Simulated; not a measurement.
# Lattice dynamics of Pa (I4/mmm, 1 atom in the cell)

Wanted: phonon frequencies of Pa (I4/mmm, 1 atom in the cell) and what follows from them.

Main program and level: unnamed code; DFT PBEsol, scalar-relativistic, plane waves, PAW.

## Step 1: The starting structure

Symmetry: I4/mmm, No. 139, tetragonal system. Conventional cell: a = 3.925 Å, b = 3.925 Å, c = 3.238 Å, α = 90.00°, β = 90.00°, γ = 90.00°. Nearest to Pa lie 10 Pa at 3.21 to 3.24 Å.

## Step 2: Relaxation

The volume is held at the value of the starting cell, while the atoms and the shape relax as far as symmetry allows.

input.yaml

```yaml
crystal:
  lattice:
    - [-1.9625, 1.9625, 1.619]
    - [1.9625, -1.9625, 1.619]
    - [1.9625, 1.9625, -1.619]
  atoms:
    - { symbol: Pa, position: [0.0, 0.0, 0.0] }
kpoints:
  mp_grid: { grid: [16, 16, 16] }
hamiltonian:
  xc: pbesol
scf:
  occupations: { method: gaussian, width: 0.1 }
output:
  forces: true
  stress: true
  eigenvalues: true
relax:
  adjacent_minimum: "off"
  f_tol: 0.005
  max_steps: 80
  cell: { stress_tol: 0.05, fix: [volume] }
```

The run is started by

```console
$ dft run input.yaml --threads 8 --pin off --max-ram 16384MiB --backend cpu --events-out ev --progress --plain --runs-dir out
```

Numbers of over 12 decimals in the logs are rounded to 6 here.

Output:

```text
band count auto-derived: 16 (N_el = 13.0; filled up to band 7; 11 by the electrons, moments and atoms)
Engine: dft, x86_64-unknown-linux-gnu
Pseudopotentials: kind: paw
Pseudopotential: Pa, paw, valence charge 13, recommended cutoff 420 eV (normal), Pa.paw
Functional definition: PBEsol
  exchange = pbesol_x
  correlation = pbesol_c
Crystal: 1 atoms, lattice volume = 24.942 Å³
Basis set: ecut = 420 eV, 513 PW (Γ), exchange–correlation on 48×48×48 points (8 copies of the dense FFT grid, shifted against one another)
Bands: 16, of which v1, the nominal top of the filled ones, is band 7 counted from 1 (6 counted from 0)
Symmetry: 16 space group operations
Space group: I4/mmm (ITA 139), of the structure as read, at distance tolerance 2.9e-5 Å
k-points: 349 of 4096
Non-local potential: Pa, projectors of the file, l = 0: 3, l = 1: 2, l = 2: 2, l = 3: 3
PAW form: soft (Blöchl's): semilocal exchange-correlation on the pseudo side does not see the compensation charge
PAW frozen core: Pa, regenerated for the run's functional, and the local potential with it (the file was generated under x = pbe(κ = 0.804, μ = 0.219515), c = pbe(β = 0.066725))
PAW one-centre angular grid: Pa, 590 points (default); XC on 64 Gauss nodes
Initial density: superposition of atomic densities (neutral atoms: chi_scale 0, normalization atom), corrected by the library's trained network
Initial wavefunctions: pseudopotential atomic-orbital guess
Functional: x = pbesol(κ = 0.804, μ = 0.123457), c = pbesol(β = 0.046)
SCF iter   1: F=—  HF=-13466.858601 eV  |F-HF|=—  |Δ(HF+E_count)|=         —  Δρ=1.09e-2  dr2=9.80e-3  ethr=1.77e-3  ⟨swp⟩=5.7  Hψ=32150  notcnv=0
preconditioner: auto → none  [metal: Δε(μ)=0.001 eV  Ē_g=13.446 eV  σ=0.100 eV  W_gap=0.01  n_scr=4 (ndim 8)  ℏωp=24.7 eV  f_vac=0.000  D(μ)=2.46/eV (n_scr^D=34)  sad-step TF]
SCF iter   2: F=—  HF=-13466.860286 eV  |F-HF|=—  |Δ(HF+E_count)|=   1.68e-3  Δρ=6.48e-3  dr2=4.30e-3  ethr=7.54e-5  ⟨swp⟩=1.0  Hψ=8376  notcnv=0
SCF iter   3: F=—  HF=-13466.860741 eV  |F-HF|=—  |Δ(HF+E_count)|=   4.55e-4  Δρ=3.81e-4  dr2=4.12e-5  ethr=3.31e-5  ⟨swp⟩=1.5  Hψ=5548  notcnv=0
SCF iter   4: F=—  HF=-13466.860724 eV  |F-HF|=—  |Δ(HF+E_count)|=   1.74e-5  Δρ=1.68e-4  dr2=6.88e-6  ethr=3.17e-7  ⟨swp⟩=2.4  Hψ=7082  notcnv=0
SCF iter   5: F=—  HF=-13466.860721 eV  |F-HF|=—  |Δ(HF+E_count)|=   2.76e-6  Δρ=2.55e-5  dr2=1.49e-7  ethr=5.29e-8  ⟨swp⟩=2.4  Hψ=7130  notcnv=0
SCF iter   6: F=-13466.860721 eV  HF=-13466.860721 eV  |F-HF|=1.46e-10  |Δ(HF+E_count)|=   4.77e-8  Δρ=3.67e-6  dr2=1.67e-9  ethr=7.69e-10  ⟨swp⟩=7.2  Hψ=24181  notcnv=0
SCF 1 converged in 6 iterations: F = -13466.860721 eV  dr2 = 1.67e-9
  greatest PAW one-centre occupation: 0.985 electrons in one spin orbital (limit 2), on the Pa atom at site 0 (counted from 0), in its partial waves of l = 0
relax step   1: F+E_penalty+E_count = -13466.86072118 eV  Δ(F+E_penalty+E_count) = +0.000e0 eV  max|allowed force component| = 0.000e0 eV/Å  Δτ_max = 0.0000 Å  P = -6.100 GPa  Ω = 24.942 Å³  fix = [volume]  reactions: volume -6.100 GPa  (6 SCF iters, dr2 threshold 1.00e-7 eV, accepted)
Basis set: ecut = 420 eV, 497 PW (Γ), exchange–correlation on 48×48×48 points (8 copies of the dense FFT grid, shifted against one another)
Initial density: handed on by an earlier stage of this run
Initial wavefunctions: those handed on with the density
iter 1 solved again at ethr=9.05e-6 eV; its pass at ethr=3.10e-3 eV (dr2=1.18e-3 eV) is discarded
SCF iter   1: F=—  HF=-13466.862970 eV  |F-HF|=—  |Δ(HF+E_count)|=         —  Δρ=2.35e-3  dr2=1.22e-3  ethr=9.05e-6  ⟨swp⟩=1.3  Hψ=38060  notcnv=0
preconditioner: auto → none  [metal: Δε(μ)=0.004 eV  Ē_g=13.429 eV  σ=0.100 eV  W_gap=0.03  n_scr=4 (ndim 8)  ℏωp=24.7 eV  f_vac=0.000  D(μ)=2.39/eV (n_scr^D=34)]
SCF iter   2: F=—  HF=-13466.862574 eV  |F-HF|=—  |Δ(HF+E_count)|=   3.96e-4  Δρ=9.90e-4  dr2=9.45e-5  ethr=9.05e-6  ⟨swp⟩=1.4  Hψ=5887  notcnv=0
SCF iter   3: F=—  HF=-13466.862554 eV  |F-HF|=—  |Δ(HF+E_count)|=   2.02e-5  Δρ=2.70e-4  dr2=5.91e-6  ethr=7.27e-7  ⟨swp⟩=1.0  Hψ=5597  notcnv=0
iter 4 did not close the SCF: its close was put off for the readings that it lacked (scf_convergence_deferred on its scf_iter line)
SCF iter   4: F=-13466.862553 eV  HF=-13466.862553 eV  |F-HF|=5.54e-9  |Δ(HF+E_count)|=   2.74e-7  Δρ=3.53e-5  dr2=9.81e-8  ethr=4.55e-8  ⟨swp⟩=1.8  Hψ=6527  notcnv=0
iter 5 did not close the SCF: its close was put off for the readings that it lacked (scf_convergence_deferred on its scf_iter line)
SCF iter   5: F=-13466.862553 eV  HF=-13466.862553 eV  |F-HF|=1.55e-10  |Δ(HF+E_count)|=   2.73e-8  Δρ=2.01e-6  dr2=5.42e-10  ethr=7.54e-10  ⟨swp⟩=2.4  Hψ=7908  notcnv=0
SCF iter   6: F=-13466.862553 eV  HF=-13466.862553 eV  |F-HF|=5.46e-12  |Δ(HF+E_count)|=  7.28e-12  Δρ=2.10e-7  dr2=9.27e-12  ethr=4.17e-12  ⟨swp⟩=1.2  Hψ=15023  notcnv=0
the search or the solves at the SCF's close seem to have found levels that the self-consistency loop had missed (the run counts 1). By its estimate they hold under 1e-12 electrons; where the run keeps them, the occupations were computed again with them
SCF 2 converged in 6 iterations: F = -13466.862553 eV  dr2 = 9.27e-12
relax step   2: F+E_penalty+E_count = -13466.86255343 eV  Δ(F+E_penalty+E_count) = -1.832e-3 eV  max|allowed force component| = 0.000e0 eV/Å  Δτ_max = 0.0000 Å  P = -6.012 GPa  Ω = 24.942 Å³  energy of the carried Pulay correction = +2.657e-5 eV  fix = [volume]  reactions: volume -6.012 GPa  (6 SCF iters, dr2 threshold 1.00e-7 eV, accepted)
iter 1 solved again at ethr=1.86e-6 eV; its pass at ethr=3.10e-3 eV (dr2=2.42e-4 eV) is discarded
SCF iter   1: F=—  HF=-13466.863859 eV  |F-HF|=—  |Δ(HF+E_count)|=         —  Δρ=9.87e-4  dr2=2.27e-4  ethr=1.86e-6  ⟨swp⟩=2.0  Hψ=37213  notcnv=0
preconditioner: auto → none  [metal: Δε(μ)=0.013 eV  Ē_g=13.450 eV  σ=0.100 eV  W_gap=0.07  n_scr=4 (ndim 8)  ℏωp=24.7 eV  f_vac=0.000  D(μ)=2.43/eV (n_scr^D=34)]
SCF iter   2: F=—  HF=-13466.863784 eV  |F-HF|=—  |Δ(HF+E_count)|=   7.48e-5  Δρ=4.10e-4  dr2=1.62e-5  ethr=1.75e-6  ⟨swp⟩=1.6  Hψ=6032  notcnv=0
SCF iter   3: F=—  HF=-13466.863780 eV  |F-HF|=—  |Δ(HF+E_count)|=   4.08e-6  Δρ=1.18e-4  dr2=1.20e-6  ethr=1.25e-7  ⟨swp⟩=1.0  Hψ=5597  notcnv=0
iter 4 did not close the SCF: its close was put off for the readings that it lacked (scf_convergence_deferred on its scf_iter line)
SCF iter   4: F=-13466.863780 eV  HF=-13466.863780 eV  |F-HF|=1.09e-10  |Δ(HF+E_count)|=   1.18e-7  Δρ=1.48e-5  dr2=1.87e-8  ethr=9.26e-9  ⟨swp⟩=1.6  Hψ=6309  notcnv=0
iter 5 did not close the SCF: its close was put off for the readings that it lacked (scf_convergence_deferred on its scf_iter line)
SCF iter   5: F=-13466.863780 eV  HF=-13466.863780 eV  |F-HF|=1.29e-10  |Δ(HF+E_count)|=   3.06e-9  Δρ=1.22e-6  dr2=2.44e-10  ethr=1.44e-10  ⟨swp⟩=2.4  Hψ=7808  notcnv=0
SCF iter   6: F=-13466.863780 eV  HF=-13466.863780 eV  |F-HF|=3.64e-12  |Δ(HF+E_count)|=  5.46e-11  Δρ=1.01e-7  dr2=1.55e-12  ethr=1.88e-12  ⟨swp⟩=1.1  Hψ=14560  notcnv=0
SCF 3 converged in 6 iterations: F = -13466.863780 eV  dr2 = 1.55e-12
relax step   3: F+E_penalty+E_count = -13466.86378006 eV  Δ(F+E_penalty+E_count) = -1.227e-3 eV  max|allowed force component| = 0.000e0 eV/Å  Δτ_max = 0.0000 Å  P = -6.084 GPa  Ω = 24.942 Å³  energy of the carried Pulay correction = +1.573e-5 eV  fix = [volume]  reactions: volume -6.084 GPa  (6 SCF iters, dr2 threshold 1.00e-7 eV, accepted)
[...]
relax step   4: F+E_penalty+E_count = -13466.86378841 eV  Δ(F+E_penalty+E_count) = -8.343e-6 eV  max|allowed force component| = 0.000e0 eV/Å  Δτ_max = 0.0000 Å  P = -6.081 GPa  Ω = 24.942 Å³  energy of the carried Pulay correction = +1.649e-5 eV  fix = [volume]  reactions: volume -6.081 GPa  (6 SCF iters, dr2 threshold 2.66e-8 eV, accepted)
Initial wavefunctions: pseudopotential atomic-orbital guess (no wavefunctions were taken with the density)
iter 1 solved again at ethr=1.48e-8 eV; its pass at ethr=3.10e-3 eV (dr2=1.92e-6 eV) is discarded
SCF iter   1: F=—  HF=-13466.863774 eV  |F-HF|=—  |Δ(HF+E_count)|=         —  Δρ=1.49e-5  dr2=6.56e-9  ethr=1.48e-8  ⟨swp⟩=3.4  Hψ=45826  notcnv=0
SCF iter   2: F=—  HF=-13466.863773 eV  |F-HF|=—  |Δ(HF+E_count)|=   3.47e-7  Δρ=7.26e-6  dr2=1.30e-9  ethr=5.05e-11  ⟨swp⟩=2.6  Hψ=7976  notcnv=0
SCF iter   3: F=—  HF=-13466.863773 eV  |F-HF|=—  |Δ(HF+E_count)|=   4.67e-9  Δρ=1.10e-6  dr2=7.79e-11  ethr=1.00e-11  ⟨swp⟩=2.4  Hψ=7656  notcnv=0
iter 4 did not close the SCF: its close was put off for the readings that it lacked (scf_convergence_deferred on its scf_iter line)
SCF iter   4: F=-13466.863773 eV  HF=-13466.863773 eV  |F-HF|=0.00e0  |Δ(HF+E_count)|=  6.91e-11  Δρ=8.80e-8  dr2=7.62e-13  ethr=1.00e-12  ⟨swp⟩=1.1  Hψ=5842  notcnv=0
iter 5 did not close the SCF: its close was put off for the readings that it lacked (scf_convergence_deferred on its scf_iter line)
SCF iter   5: F=-13466.863773 eV  HF=-13466.863773 eV  |F-HF|=1.82e-12  |Δ(HF+E_count)|=  7.28e-12  Δρ=9.37e-9  dr2=8.80e-15  ethr=1.00e-12  ⟨swp⟩=1.0  Hψ=5584  notcnv=0
iter 6 did not close the SCF: its close was put off for the readings that it lacked (scf_convergence_deferred on its scf_iter line)
SCF iter   6: F=-13466.863773 eV  HF=-13466.863773 eV  |F-HF|=1.82e-12  |Δ(HF+E_count)|=  1.82e-12  Δρ=1.69e-9  dr2=3.00e-16  ethr=1.00e-12  ⟨swp⟩=1.0  Hψ=5584  notcnv=0
iter 7 did not close the SCF: its close was put off for the readings that it lacked (scf_convergence_deferred on its scf_iter line)
SCF iter   7: F=-13466.863773 eV  HF=-13466.863773 eV  |F-HF|=1.82e-12  |Δ(HF+E_count)|=  1.82e-12  Δρ=1.53e-10  dr2=2.67e-18  ethr=1.00e-12  ⟨swp⟩=1.0  Hψ=5584  notcnv=0
SCF iter   8: F=-13466.863773 eV  HF=-13466.863773 eV  |F-HF|=1.09e-11  |Δ(HF+E_count)|=  5.46e-12  Δρ=1.00e-10  dr2=2.27e-18  ethr=1.00e-12  ⟨swp⟩=2.0  Hψ=13639  notcnv=0
SCF 5 converged in 8 iterations: F = -13466.863773 eV  dr2 = 2.27e-18
relax step   5: F+E_penalty+E_count = -13466.86377329 eV  Δ(F+E_penalty+E_count) = +1.512e-5 eV  max|allowed force component| = 0.000e0 eV/Å  Δτ_max = 0.0000 Å  P = -6.081 GPa  Ω = 24.942 Å³  fix = [volume]  reactions: volume -6.081 GPa  stress off target by 6.76e-3 GPa on what of the cell is left free  SCF on the basis re-selected at this cell (its energy is not comparable with the rows above)  (8 SCF iters)
basis re-selected at this cell: Δ(F+E_penalty+E_count) = +1.512e-5 eV, ΔP = -0.000 GPa vs the last step (what re-selecting the basis moved, of the pressure what is left beyond the Pulay correction that the steps carried, after the strain that the cell walked since its last selection, with what the two solves' SCF thresholds leave and, on support functions, any second-order correction that the steps lacked; it is no measure of the basis error at this ecutwfc). This SCF's stress stands 6.76e-3 GPa from its target on what of the cell is left free (relax.cell.stress_tol is 5.00e-2 GPa) and its largest allowed force component is 0.00e0 eV/Å (relax.f_tol is 5.00e-3 eV/Å): [rest of the remark cut]
SCF converged after 8 iterations
Free energy (F): -13466.863773 eV
Harris-Foulkes:  -13466.863773 eV  (|F-HF|=1.09e-11)
Internal energy: -13466.851629 eV  (E = F + TS)
E sigma→0 (E₀):  -13466.857701 eV
Entropy (-TS):   -0.012144 eV (-12.144 meV/atom)
Fermi energy:    19.924952 eV
--- Per-component energies (eV) ---
  E_band       = 60.328354
  E_kinetic    = 251.426165
  E_local      = -287.346301  (includes V_loc(G=0)·N_el)
  E_nonlocal   = 191.738688
  E_hartree    = 93.542790
  E_xc         = -235.218927
  E_vxc        = -180.526106  (∫ρ·V_xc dr)
  E_paw        = -12280.572408  (= ΣΔE_a)
  E_vpaw       = -102.049676  (= ΣTr[D̂ρ^β])
  E_aug_tail   = 0.000004  (compensation charges beyond the density's cutoff)
  E_ewald      = -1200.579402
  E_core_change = 0.157762  (= ΣΔE_core)
  E_smearing   = -0.012144  (= −TS)
  E_closure    = 0.000000  (closes the sum)
  Σ components = -13466.863773   (vs F -13466.863773, Δ=0.00e0)
--- Forces (eV/Å), atoms counted from 1 ---
  atom   1  Pa    -0.00000000     0.00000000    -0.00000000
  max |Σ_I F_I| component: 1.97e-31 eV/Å
--- Stress (GPa, compression-positive) ---
       -6.077679       0.000000       0.000000
        0.000000      -6.077679       0.000000
        0.000000       0.000000      -6.087813
  P = ⅓ Tr σ = -6.0811 GPa (-60.811 kbar)
--- Band table (eV; the first three rows and the last of 349) ---
  k-point 0: bands = [... 3 lower, 3.8998, 15.2881, 19.5708, 19.5708, 19.6457, 20.5885, 21.7457, 21.7457, ... 5 higher]
  k-point 1: bands = [... 3 lower, 3.8675, 15.5149, 19.3735, 19.5643, 19.9028, 20.6036, 21.7355, 21.7420, ... 5 higher]
  k-point 2: bands = [... 3 lower, 3.7765, 16.0739, 19.2587, 19.5462, 20.2216, 20.6488, 21.7380, 21.7662, ... 5 higher]
  k-point 348: bands = [... 3 lower, 2.2740, 15.9063, 16.6582, 20.4661, 21.0381, 21.0381, 21.3591, 22.1492, ... 5 higher]
--- Relaxed structure (4 steps of the walk, 4 accepted, 1 SCFs on fresh bases) ---
  F+E_penalty+E_count = -13466.86377329 eV   max|allowed force component| = 0.000e0 eV/Å   (the final SCF, on the basis selected at the relaxed cell)
  cell:  # Å, volume = 24.9417 Å³
    - [-1.975167, 1.975167, 1.598301]
    - [1.975167, -1.975167, 1.598301]
    - [1.975167, 1.975167, -1.598301]
  atoms:
    - { symbol: Pa, position: [0.0, 0.0, 0.0] }
```

It took 3 s on 8 threads of Intel Xeon 6975P-C (Granite Rapids), shared host; peak memory 0.55 GiB.

Step by step:

```tsv
step	energy less that of the first step (eV)	largest force component (eV/Å)	pressure (GPa)	volume (Å³)
1	0.0000	0.0000	-6.10	24.94
2	-0.0018	0.0000	-6.01	24.94
3	-0.0031	0.0000	-6.08	24.94
4	-0.0031	0.0000	-6.08	24.94
5*	-0.0031	0.0000	-6.08	24.94
```

Relaxation steps marked * repeat the geometry before them on a plane-wave basis chosen anew for their cell, so energy and pressure can jump there.

```tsv
conventional cell, symmetrised	before	after	change
a (Å)	3.925	3.950	+0.6 %
b (Å)	3.925	3.950	+0.6 %
c (Å)	3.238	3.197	-1.3 %
volume (Å³/atom)	24.94	24.94	+0.0 %
```

Final coordinates:

```cif
data_structure
_symmetry_space_group_name_H-M 'P 1'
_symmetry_Int_Tables_number 1
_cell_length_a 3.2183
_cell_length_b 3.2183
_cell_length_c 3.2183
_cell_angle_alpha 104.279
_cell_angle_beta 104.279
_cell_angle_gamma 120.445
_cell_volume 24.94
loop_
_atom_site_label
_atom_site_type_symbol
_atom_site_fract_x
_atom_site_fract_y
_atom_site_fract_z
_atom_site_occupancy
Pa1 Pa 0.00000 0.00000 0.00000 1
```

Numbers from this step:

* pressure: -6.081 GPa
* volume per atom: 24.94 Å³
* gap on the k-mesh: 0 eV

In this step the volume went from 24.94 to 24.94 Å³/atom.

## Step 3: Tight relaxation

At the same fixed volume the relaxation is repeated with tight tolerances, on the k mesh and occupations of the phonon run that follows.

input.yaml, the sections that differ from step 2:

```yaml
crystal:
  lattice:
    - [-1.9751668533, 1.9751668533, 1.5983011135]
    - [1.9751668533, -1.9751668533, 1.5983011135]
    - [1.9751668533, 1.9751668533, -1.5983011135]
  atoms:
    - { symbol: Pa, position: [0.0, 0.0, 0.0] }
scf:
  occupations: { method: methfessel_paxton, width: 0.2 }
relax:
  adjacent_minimum: "off"
  f_tol: 0.001
  max_steps: 60
  cell: { stress_tol: 0.01, fix: [volume] }
# kpoints, hamiltonian, output: as in step 2
```

Output:

```text
[...]
Crystal: 1 atoms, lattice volume = 24.942 Å³
Basis set: ecut = 420 eV, 513 PW (Γ), exchange–correlation on 48×48×48 points (8 copies of the dense FFT grid, shifted against one another)
Bands: 16, of which v1, the nominal top of the filled ones, is band 7 counted from 1 (6 counted from 0)
Symmetry: 16 space group operations
[...]
k-points: 349 of 4096
[...]
k-point 348: bands = [... 3 lower, 2.2703, 15.9067, 16.6576, 20.4627, 21.0357, 21.0357, 21.3562, 22.1469, ... 5 higher]
--- Relaxed structure (3 steps of the walk, 3 accepted, 1 SCFs on fresh bases) ---
[...]
cell:  # Å, volume = 24.9417 Å³
    - [-1.974971, 1.974971, 1.598618]
    - [1.974971, -1.974971, 1.598618]
    - [1.974971, 1.974971, -1.598618]
  atoms:
    - { symbol: Pa, position: [0.0, 0.0, 0.0] }
[key lines of the parts left out:]
SCF converged after 4 iterations
Free energy (F): -13466.857382 eV
Fermi energy:    19.924579 eV
P = ⅓ Tr σ = -6.0982 GPa (-60.982 kbar)
```

Run time: 2.3 s. Hardware: 8 threads; peak memory 0.54 GiB; 14 s of CPU time.

Little changed from the start: no atom moved by 0.005 Å and no cell edge by 0.1 %.

This step gave:

| Item | Value |
| --- | --- |
| pressure | -6.098 GPa |

The forces vanish by symmetry. The volume is held at 24.94 Å³/atom, so a pressure of -6.10 GPa remains at this level.

(Continued in part 2 of 2.)

[Logs are printed without paths, hosts, clocks, repeated set-up lines and the standing remarks that a program may print on its own settings, such as how far it seeks lower states.]

[Hosts, paths, dates, database ids (printed as entryN), source tags and the programs' standing remarks are cut or masked in the printed files.]
